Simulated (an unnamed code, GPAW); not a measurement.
# Cost against accuracy in the optics of Ga2SeS (model structure), part 2 of 2

How far do the settings move the optical read-outs of Ga2SeS (model structure)? The structure is a model built here, which may or may not match a known phase. The cell is first relaxed with the unnamed code.

GPAW 26.7.0; DFT, LDA, plane-wave PAW (GPAW data sets), scalar-relativistic, RPA, optical limit.

So far. Step 6 (Broadening, 0.02 eV): The static polarisability stays at 3.82 Å. Step 8 (Scissors of 1.5 eV): The static polarisability goes from 3.82 to 3.00 Å.

### 9. Coarser mesh, 9×9×1

The spectrum is a sum over the zone, so the mesh is the first thing to converge.

This step: DFT, LDA, plane-wave PAW (GPAW data sets), scalar-relativistic, bands at fixed density (GPAW 26.7.0).

nscf.py

```python
from ase.dft.bandgap import bandgap
from gpaw import GPAW, FermiDirac

calc = GPAW('gs.gpw').fixed_density(kpts={'size': (9, 9, 1), 'gamma': True}, nbands=58, convergence={'bands': 52},
                                    occupations=FermiDirac(0.001), txt='nscf.txt')
print('gap (eV)', bandgap(calc, output=None)[0])
print('direct gap (eV)', bandgap(calc, direct=True, output=None)[0])
print('top band over the Fermi level (eV)', min(calc.get_eigenvalues(kpt=k)[51] for k in range(len(calc.get_ibz_k_points()))) - calc.get_fermi_level())
calc.write('full.gpw', mode='all')
```

On the command line:

```
OMP_NUM_THREADS=1 python nscf.py
```

Numbers of over 12 decimals in the logs are rounded to 6 here.

Log:

```text
Diagonalizing LCAO Hamiltonian
Converting LCAO to pw mode
convergence criteria:
- Maximum integral of absolute [eigenst]ate change: 4e-08 eV^2 / valence electron
maximum number of iterations: 150

SCF iterations
|iter     |      energy | eigst |  dens |
|iter:   1||             | +3.62 |       |
|iter:   2||             | +2.27 |       |
|iter:   3||             | +1.28 |       |
[...]
|iter:  13||             | -6.68 |       |
|iter:  14||             | -7.11 |       |
|iter:  15||             | -7.57c|       |
SCF steps: 15
  __  _  _
 | _ |_)|_||  |
 |__||  | ||/\| - 26.7.0

Versions:
  Python: 3.12.14
  ASE:    3.29.0
  Numpy:  2.5.5
  Scipy:  1.18.1
  Libxc:  7.0.0

Input parameters:
  mode=PW(ecut=400.0),
  convergence={'bands': 52},
  gpts=array([18, 18, 96]),
  kpts=MonkhorstPack(size=(9, 9, 1), gamma=True),
  maxiter=150,
  nbands=58,
  occupations=Occupations(name='fermi-dirac', width=0.001, fixmagmom=False),
  parallel={},
  xc=XC(name='LDA')

--- standard output ---
gap (eV) 2.234138
direct gap (eV) 2.365926
top band over the Fermi level (eV) 17.869831
```

Read-outs, printed or worked out from the files:

* gap on the k-mesh: 2.234 eV

### 10. Dielectric function on the coarser mesh, 9×9×1

This step: DFT, LDA, plane-wave PAW (GPAW data sets), scalar-relativistic, RPA, optical limit (GPAW 26.7.0).

df.py

```python
from gpaw.response.df import DielectricFunction

df = DielectricFunction('full.gpw', frequencies={'type': 'nonlinear', 'domega0': 0.03, 'omega2': 8},
                        ecut=50,
                        eta=0.05,
                        nbands=52,
                        truncation='2D',
                        txt='df.txt')
for direction in ['x']:
    df.get_polarizability(xc='RPA', direction=direction, filename=f'df_{direction}.csv')
```

On the command line:

```
OMP_NUM_THREADS=1 python df.py
```

Log:

```text
Using integrator: PointIntegrator
NonLinearFrequencyDescriptor(from 0.000 to 35.033 eV, 416 points)
Nonperiodic BCs:  [False False  True]
Using integrator: PointIntegrator
NonLinearFrequencyDescriptor(from 0.000 to 35.033 eV, 416 points)
Nonperiodic BCs:  [False False  True]

Calculating chi0 body with:
    Ground state adapter containing:
    Number of spins: 1
    Number of kpoints: 81
    Number of irreducible kpoints: 12
    Number of completely occupied states: 9
    Number of partially occupied states: 9

    Linear response parametrization:
    q_c: [0.0, 0.0, 0.0]
[...]
Calculating chi0 optical extensions with:
    Ground state adapter containing:
    Number of spins: 1
    Number of kpoints: 81
    Number of irreducible kpoints: 12
    Number of completely occupied states: 9
    Number of partially occupied states: 9

    Linear response parametrization:
    Number of frequency points: 416
    Planewave cutoff: 50.0
    Number of bands: 52
    Number of planewaves: 179
    Broadening (eta): 0.05
Integrating chi0 head and wings.

Symmetries of q_c:
    Direct symmetries (Uq -> q): 6
    Indirect symmetries (TUq -> q): 6
In total 12 allowed symmetries.

12 groups of equivalent kpoints. 85.185185% reduction.

Integral kind: spectral function wings
```

Read-outs, printed or worked out from the files:

```
static polarisability along x : 3.892 Å
```

The sum runs over mesh points 0.22 Å⁻¹ apart with no interpolation, so peaks are partly noise of the mesh and static values carry its error.

The absorbance of the free sheet has structure finer than the step of the table below, so its rows give means over 0.25 eV, whole bins alone (the curve runs from 0 to 15.0 eV). Peaks (eV: height): base run 4.112: 14.8, 4.934: 25.3, 6.021: 22.8, 6.985: 15.4, 7.670: 12.3; dielectric function on the coarser mesh, 9×9×1 4.516: 18.9, 4.887: 25.8, 5.318: 26.2, 5.765: 25.2, 6.229: 25.0, 6.602: 19.3, 7.153: 18.7.

The runs together. The absorbance of the free sheet by photon energy; means over each step:

```csv
photon energy (eV),base run (%),"dielectric function on the coarser mesh, 9×9×1 (%)"
0.25,6.9e-4,7.4e-4
0.50,0.00265,0.00285
0.75,0.00612,0.00661
1.00,0.0115,0.0125
1.25,0.0194,0.0214
1.50,0.0311,0.0353
1.75,0.0495,0.0595
2.00,0.0844,0.121
2.25,0.295,0.897
2.50,0.795,1.17
2.75,1.15,0.461
3.00,2.75,2.29
3.25,3.29,4.88
3.50,5.48,7.88
3.75,9.15,8.09
4.00,12.6,12.9
4.25,12.4,10.8
4.50,11.8,13.6
4.75,18.9,19.8
5.00,23.9,22.5
5.25,23.4,23.4
5.50,23.0,18.5
5.75,20.8,23.5
6.00,22.3,21.0
6.25,20.8,20.9
6.50,17.3,16.6
6.75,13.1,15.2
7.00,14.0,12.0
7.25,10.2,15.9
7.50,10.9,11.3
7.75,11.7,10.3
8.00,9.77,7.88
8.25,7.87,7.63
8.50,7.63,5.99
8.75,7.25,7.59
9.00,7.34,6.91
9.25,6.58,6.21
9.50,7.48,7.64
9.75,7.88,8.12
10.00,7.37,9.19
10.25,6.88,6.74
10.50,7.51,6.58
10.75,7.92,8.38
11.00,7.34,6.36
11.25,6.71,7.43
11.50,7.25,7.25
11.75,6.10,5.94
12.00,5.57,5.89
12.25,4.78,5.24
12.50,4.95,4.20
12.75,4.05,4.22
13.00,3.84,3.46
13.25,3.58,2.76
13.50,3.15,3.70
13.75,3.34,3.91
14.00,2.91,3.36
14.25,3.04,2.82
14.50,2.89,2.94
14.75,2.80,2.55
```

The static polarisability goes from 3.82 to 3.89 Å.

### 11. The ladder

Missteps, static runs and runs along another axis are left out of this table.

Results by setting:

```csv
no.,run,static polarisability along x (Å)
1,"dielectric function, RPA",3.819
2,"broadening, 0.02 eV",3.819
3,scissors of 1.5 eV,3.005
4,"dielectric function on the coarser mesh, 9×9×1",3.892
```

### 12. What came out

```json
{"static polarisability along x": "3.82 Å"}
```

What this shows: The static polarisability moves most in “scissors of 1.5 eV” (-21 %) and “dielectric function on the coarser mesh, 9×9×1” (+2 %). It changes by under 1 % in “broadening, 0.02 eV”. On the mesh the gap is 2.23 eV and the least direct gap 2.37 eV, so on this mesh the band edges lie at different points. Across the runs of step 11 the static polarisability along x runs from 3.00 Å (scissors of 1.5 eV) to 3.89 Å (dielectric function on the coarser mesh, 9×9×1). Excitons and phonon-assisted transitions are missing; LDA gaps are as a rule too small, which pulls the onset down and the polarisability up. GPAW gives the polarisability directly, with the Coulomb interaction cut off across the sheet. The mesh misses the corner K of the hexagonal zone, so gaps read from it can be too wide where band edges lie there. In the base run the sum runs over mesh points 0.10 Å⁻¹ apart with no interpolation, so peaks are partly noise of the mesh and static values carry its error. Besides steps told in other documents, this task had 1 step that the program refused or didn't finish; those not told in a step above aren't shown.

[Machine, clock and banner lines and Python warnings are left out of the logs.]

[Logs are printed without paths, hosts, clocks, repeated set-up lines and the standing remarks that a program may print on its own settings, such as how far it seeks lower states.]

[Hosts, paths, dates, database ids (printed as entryN), source tags and the programs' standing remarks are cut or masked in the printed files.]
